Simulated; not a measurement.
# O_i (4-fold void) (0) in a 48-atom cell of ThSiO4 (I4_1/amd), part 3 of 3

Aim: the structure, spin and electronic states of O_i (4-fold void) in ThSiO4 (I4_1/amd) with charge 0. The model is a cell of 48 host atoms with 1 O put in.

Plane-wave PAW DFT, PBEsol; relaxation and single points of a defect supercell.

So far, integral of the absolute spin density (μB): step 3 (levels and charges at this geometry) 2.13.

## Step 4: A variation

Level of this step: plane-wave PAW DFT, PBEsol; relaxation of a defect supercell at fixed charge, one choice changed.

The first relaxation is repeated from another random start, with a change in its input.

Input file q0_M2.try1/input.yaml:

```yaml
crystal:
  lattice:
    - [0.0, 7.12975487, 6.30160584]
    - [7.12975487, 0.0, 6.30160584]
    - [7.12975487, 7.12975487, 0.0]
  atoms:
    - { symbol: Th, position: [0.0, 0.0, 0.5] }
    - { symbol: Th, position: [0.25, 0.25, 0.75] }
    - { symbol: Th, position: [0.5, 0.5, 0.0] }
    - { symbol: Th, position: [0.75, 0.75, 0.25] }
    - { symbol: Th, position: [0.125, 0.625, 0.375] }
    - { symbol: Th, position: [0.375, 0.875, 0.625] }
    - { symbol: Th, position: [0.625, 0.125, 0.875] }
    - { symbol: Th, position: [0.875, 0.375, 0.125] }
    - { symbol: Si, position: [0.0, 0.0, 0.0] }
    - { symbol: Si, position: [0.25, 0.25, 0.25] }
    - { symbol: Si, position: [0.5, 0.5, 0.5] }
    - { symbol: Si, position: [0.75, 0.75, 0.75] }
    - { symbol: Si, position: [0.125, 0.625, 0.875] }
    - { symbol: Si, position: [0.375, 0.875, 0.125] }
    - { symbol: Si, position: [0.625, 0.125, 0.375] }
    - { symbol: Si, position: [0.875, 0.375, 0.625] }
    - { symbol: O, position: [0.24484005, 0.42207044, 0.25515995] }
    - { symbol: O, position: [0.49484005, 0.67207044, 0.50515995] }
    - { symbol: O, position: [0.74484005, 0.92207044, 0.75515995] }
    - { symbol: O, position: [0.99484005, 0.17207044, 0.00515995] }
    - { symbol: O, position: [0.11984005, 0.79707044, 0.70292956] }
    - { symbol: O, position: [0.36984005, 0.04707044, 0.95292956] }
    - { symbol: O, position: [0.61984005, 0.29707044, 0.20292956] }
    - { symbol: O, position: [0.86984005, 0.54707044, 0.45292956] }
    - { symbol: O, position: [0.04707044, 0.36984005, 0.63015995] }
    - { symbol: O, position: [0.29707044, 0.61984005, 0.88015995] }
    - { symbol: O, position: [0.54707044, 0.86984005, 0.13015995] }
    - { symbol: O, position: [0.79707044, 0.11984005, 0.38015995] }
    - { symbol: O, position: [0.17207044, 0.99484005, 0.82792956] }
    - { symbol: O, position: [0.42207044, 0.24484005, 0.07792956] }
    - { symbol: O, position: [0.67207044, 0.49484005, 0.32792956] }
    - { symbol: O, position: [0.92207044, 0.74484005, 0.57792956] }
    - { symbol: O, position: [0.07792956, 0.25515995, 0.24484005] }
    - { symbol: O, position: [0.32792956, 0.50515995, 0.49484005] }
    - { symbol: O, position: [0.57792956, 0.75515995, 0.74484005] }
    - { symbol: O, position: [0.82792956, 0.00515995, 0.99484005] }
    - { symbol: O, position: [0.20292956, 0.88015995, 0.29707044] }
    - { symbol: O, position: [0.45292956, 0.13015995, 0.54707044] }
    - { symbol: O, position: [0.70292956, 0.38015995, 0.79707044] }
    - { symbol: O, position: [0.95292956, 0.63015995, 0.04707044] }
    - { symbol: O, position: [0.13015995, 0.45292956, 0.86984005] }
    - { symbol: O, position: [0.38015995, 0.70292956, 0.11984005] }
    - { symbol: O, position: [0.63015995, 0.95292956, 0.36984005] }
    - { symbol: O, position: [0.88015995, 0.20292956, 0.61984005] }
    - { symbol: O, position: [0.00515995, 0.82792956, 0.17207044] }
    - { symbol: O, position: [0.25515995, 0.07792956, 0.42207044] }
    - { symbol: O, position: [0.50515995, 0.32792956, 0.67207044] }
    - { symbol: O, position: [0.75515995, 0.57792956, 0.92207044] }
  supercell: [1, 1, 1]
  defects: [{ interstitial: { symbol: O, position: [0.5367, 0.5883, 0.7133] } }]
basis:
  ecutwfc: 420
  xc_grid: 2
hamiltonian:
  xc: pbesol
kpoints:
  mp_grid: { grid: [1, 1, 1], shift: [0.25, 0.25, 0.25] }
magnetization:
  spin_polarized: true
  initial_magnetization: 4
  spin_locking: { lock_magnetization: hard }
scf:
  occupations: { method: fixed }
  max_iter: 60
output:
  forces: true
  charged_corrections:
    epsilon: [3.7, 3.7, 3.93]
    static_epsilon: [13.47, 13.47, 11.97]
    defect_position: [0.5367, 0.5883, 0.7133]
relax:
  f_tol: 0.02
  max_steps: 40
  random_displacement: { amplitude: 0.05, seed: 3184 }
```

Run with:

```
$ dft run input.yaml --threads 4 --pin off --max-ram 7536MiB --backend cpu --events-out ev --progress --plain --runs-dir out
```

Numbers of over 12 decimals in the logs are rounded to 6 here.

The program printed:

```text
[...]
Crystal: 49 atoms, lattice volume = 640.664 Å³
Basis set: ecut = 420 eV, 12505 PW (Γ), exchange–correlation on 128×128×144 points (8 copies of the dense FFT grid, shifted against one another)
Bands: 214, of which v1, the nominal top of the filled ones, is band 163 counted from 1 (162 counted from 0)
Symmetry: 1 space group operations
k-points: 1
[...]
Starting moments: Σ|m| = 4 μB on 49 of 49 sites
[...]
SCF iter   1: F=—  HF=-128016.137633 eV  |F-HF|=—  |Δ(HF+E_count)|=         —  Δρ=5.42e-2 (↑4.34e-2 ↓5.42e-2)  dr2=1.07e2  dr2_m=1.48e0  M=4.000 μB ∫|m|=4.075 μB  β_m=0.30  ethr=3.10e-3  ⟨swp⟩=3.0  Hψ=1382  notcnv=0  defer=76
[...]
SCF iter  14: F=-127998.193841 eV  HF=-127998.193841 eV  |F-HF|=3.46e-7  |Δ(HF+E_count)|=   3.02e-6  Δρ=1.07e-5 (↑6.41e-6 ↓1.07e-5)  dr2=1.42e-6  dr2_m=1.76e-7  M=4.000 μB ∫|m|=4.049 μB  ethr=2.10e-9  ⟨swp⟩=4.5  Hψ=956  notcnv=0
SCF 1 converged in 14 iterations: F = -127998.193841 eV  dr2 = 1.42e-6
[...]
relax step   1: F+E_penalty+E_count = -127998.19384054 eV  Δ(F+E_penalty+E_count) = +0.000e0 eV  max|allowed force component| = 3.032e0 eV/Å  Δτ_max = 0.0000 Å  (14 SCF iters, dr2 threshold 1.00e-5 eV, accepted)
[...]
relax step   2: F+E_penalty+E_count = -127999.27248635 eV  Δ(F+E_penalty+E_count) = -1.079e0 eV  max|allowed force component| = 2.567e0 eV/Å  Δτ_max = 0.1716 Å  (8 SCF iters, dr2 threshold 1.00e-4 eV, accepted)
[...]
relax step   5: F+E_penalty+E_count = -128000.34053340 eV  Δ(F+E_penalty+E_count) = -2.149e-2 eV  max|allowed force component| = 5.876e-2 eV/Å  Δτ_max = 0.0422 Å  (7 SCF iters, dr2 threshold 3.36e-6 eV, accepted)
[...]
relax step   8: F+E_penalty+E_count = -128000.34312022 eV  Δ(F+E_penalty+E_count) = -1.389e-3 eV  max|allowed force component| = 8.556e-3 eV/Å  Δτ_max = 0.0136 Å  (9 SCF iters, accepted)
NSCF: frozen V_eff on 1 k-points
[...]
SCF converged after 9 iterations
[...]
Magnetization: 4.0000 μB (165.0000 up, 161.0000 down)
Absolute magnetization: 4.0805 μB (∫|ρ↑−ρ↓|, with the PAW one-centre terms)
[...]
Per-site moments (μB) at R_I (Å): [(0.052767, 0.965101), (0.057386, 0.967929), (0.061476, 0.959065), [... 46 left out ...]
Free energy (F): -128000.343120 eV
[...]
Internal energy: -128000.343120 eV  (E = F + TS)
E sigma→0 (E₀):  -128000.343120 eV
Fermi energy:    10.662804 (↑ 12.951403, ↓ 7.572984) eV
[...]
--- Forces (eV/Å), atoms counted from 1 ---
  atom   1  Th    -0.00407508    -0.00192738    -0.00390676
  atom   2  Th    -0.00744950    -0.00227277    -0.00619068
  atom   3  Th    -0.00227359    -0.00257304     0.00373299
  [... 2 atoms left out ...]
  atom   6  Th     0.00189207     0.00024824     0.00049363
  [... 4 atoms left out ...]
  atom  11  Si    -0.00019428     0.00398297     0.00468523
  [... 6 atoms left out ...]
  atom  18  O      0.00555420    -0.00068208    -0.00352629
  [... 5 atoms left out ...]
  atom  24  O     -0.00521041    -0.00340204    -0.00159020
  [... 1 atom left out ...]
  atom  26  O      0.00120915    -0.00826441     0.00144936
  [... 8 atoms left out ...]
  atom  35  O     -0.00074502     0.00728221    -0.00213114
  [... 3 atoms left out ...]
  atom  39  O     -0.00854944     0.00281375     0.00346462
  [... 7 atoms left out ...]
  atom  47  O     -0.00218105     0.00268612    -0.00855478
  [... 1 atom left out ...]
  atom  49  O      0.00016150    -0.00602649     0.00168121
  max |Σ_I F_I| component: 7.84e-5 eV/Å
--- Band table (eV) ---
[...]
--- Relaxed structure (8 steps of the walk, 7 accepted, 0 SCFs on fresh bases) ---
  F+E_penalty+E_count = -128000.34312022 eV   max|allowed force component| = 8.556e-3 eV/Å
  atoms:
    - { symbol: Th, position: [-1.0829507895941356e-5, 0.000971, 0.497370] }
    - { symbol: Th, position: [0.249877, 0.249380, 0.751696] }
    - { symbol: Th, position: [0.498467, 0.498762, 0.007470] }
    [... 2 atoms left out ...]
    - { symbol: Th, position: [0.368607, 0.883246, 0.624111] }
    [... 4 atoms left out ...]
    - { symbol: Si, position: [0.497946, 0.499213, 0.493840] }
    [... 6 atoms left out ...]
    - { symbol: O, position: [0.475006, 0.685519, 0.488714] }
    [... 5 atoms left out ...]
    - { symbol: O, position: [0.863894, 0.545754, 0.460592] }
    [... 1 atom left out ...]
    - { symbol: O, position: [0.282982, 0.625384, 0.892978] }
    [... 8 atoms left out ...]
    - { symbol: O, position: [0.573708, 0.766262, 0.748106] }
    [... 3 atoms left out ...]
    - { symbol: O, position: [0.724763, 0.363452, 0.810611] }
    [... 7 atoms left out ...]
    - { symbol: O, position: [0.503740, 0.335977, 0.671097] }
    [... 1 atom left out ...]
    - { symbol: O, position: [0.546746, 0.570257, 0.700370] }
```

It took 1.9 min on 4 threads of Arm Neoverse V1, shared host; peak memory 1.7 GiB; 7.5 min of CPU time.

The change under test: higher spin. Keys that steer the run, such as step limits, occupations and the start, can differ too, as the input shows.

Relaxation path:

```
step  energy less that of the first step (eV)  largest force component (eV/Å)
   1                                   0.0000                          3.0316
   2                                  -1.0786                          2.5667
   3                                  -1.9788                          0.8331
   4                                  -2.1252                          0.2197
   5                                  -2.1467                          0.0588
   6                                  -2.1479                          0.0485
   7                                  -2.1438                          0.1060
   8                                  -2.1493                          0.0086
```

Relaxation step 7 was tried and not accepted.

The atoms that moved most (Å, from the sites as typed, ahead of the random displacement, the mean shift of all atoms taken out):

| atom | dx | dy | dz | length |
| --- | --- | --- | --- | --- |
| O39 | -0.022 | 0.257 | 0.037 | 0.261 |
| O18 | -0.021 | -0.254 | -0.036 | 0.257 |
| O49 | -0.220 | -0.016 | -0.046 | 0.226 |
| O26 | 0.131 | -0.004 | -0.049 | 0.140 |
| O35 | 0.103 | -0.002 | 0.048 | 0.113 |
| O34 | -0.093 | -0.021 | -0.027 | 0.099 |
| O25 | -0.086 | 0.026 | 0.029 | 0.094 |
| Si16 | -0.046 | 0.056 | 0.015 | 0.074 |

With the change (higher spin) the relaxation ends 4.805 eV above the first.

From the caveats of place-levels on the PBEsol run of this state at one point at (¼, ¼, ¼), each cut to its opening words:

- charge 0 (2 μB): its displacements don't fall off away from the defect: farther atoms stand 0.043 Å off the host's places

The relaxation ends 44 meV an atom lower than the displaced start, with a largest force component of 0.0086 eV/Å.

## Step 5: Summary of results

```yaml
charge: 0
total_moment: 2.00 μB, locked in the input
energy_over_the_lowest_state_of_this_charge_uncorrected: 1.72 eV
energy_gained_in_the_first_finished_relaxation_of_this_state_as_set_up: 2.64 eV, from the start as set up
largest_displacement_from_the_places_given_at_the_start: 0.55 Å
neighbours_of_o49: O 2.11, O 2.14, O 2.31, Th 2.50, Th 2.53, O 2.63, O 2.67 Å
highest_filled_state_at_the_first_k_point: spin down, spread over 3 of 49 atoms
lowest_empty_state_at_the_first_k_point: 0.99 eV above it, spin down, spread over 3 of 49 atoms
largest_moment_in_an_atom_s_sphere: 1.11 μB on O49
largest_contact_hyperfine_coupling: -21 MHz (17O, O39)
```

**Reading.** At charge 0 the cell relaxes by 2.64 eV from its start (a figure that depends in part on that start) in its first finished relaxation; after the last one (PBEsol) atoms stand up to 0.55 Å from the places given at the start; at the first k-point the highest filled state is spread over 3 of 49 atoms and the lowest empty one lies 0.99 eV above it. place-levels (PBEsol) holds charge 0 at 0 μB (lowest) and 2 μB (1.72 eV over the lowest), and puts (+1/0) at 0.03 eV and (0/−1) at 2.15 eV above the valence top, with a gap of 4.98 eV. Another run of this charge, with another spin or start, lies 1.72 eV lower under PBEsol at one point at (¼, ¼, ¼), so this is not the ground state. The energy fell by 2.640 eV from the randomly displaced start; against the sites as typed, O49 ends farthest off, by 0.55 Å, once the mean shift is taken out. With the change (higher spin) the relaxation ends 4.805 eV above the first. Keep in mind: one k-point off the zone centre stands for the whole zone; PBEsol makes the gap too small and tends to spread out bound carriers; spin–orbit coupling, which can matter with heavy atoms, is left out.

[Logs are printed without paths, hosts, clocks, repeated set-up lines and the standing remarks that a program may print on its own settings, such as how far it seeks lower states.]

[Hosts, paths, dates, database ids (printed as entryN), source tags and the programs' standing remarks are cut or masked in the printed files.]

[A defect's name tells the site on which it was built; relaxed atoms can leave that site.]

[For some hosts the program warned that the k-mesh of the response run may be too coarse for force constants and the static dielectric constant; such warnings are not shown here.]
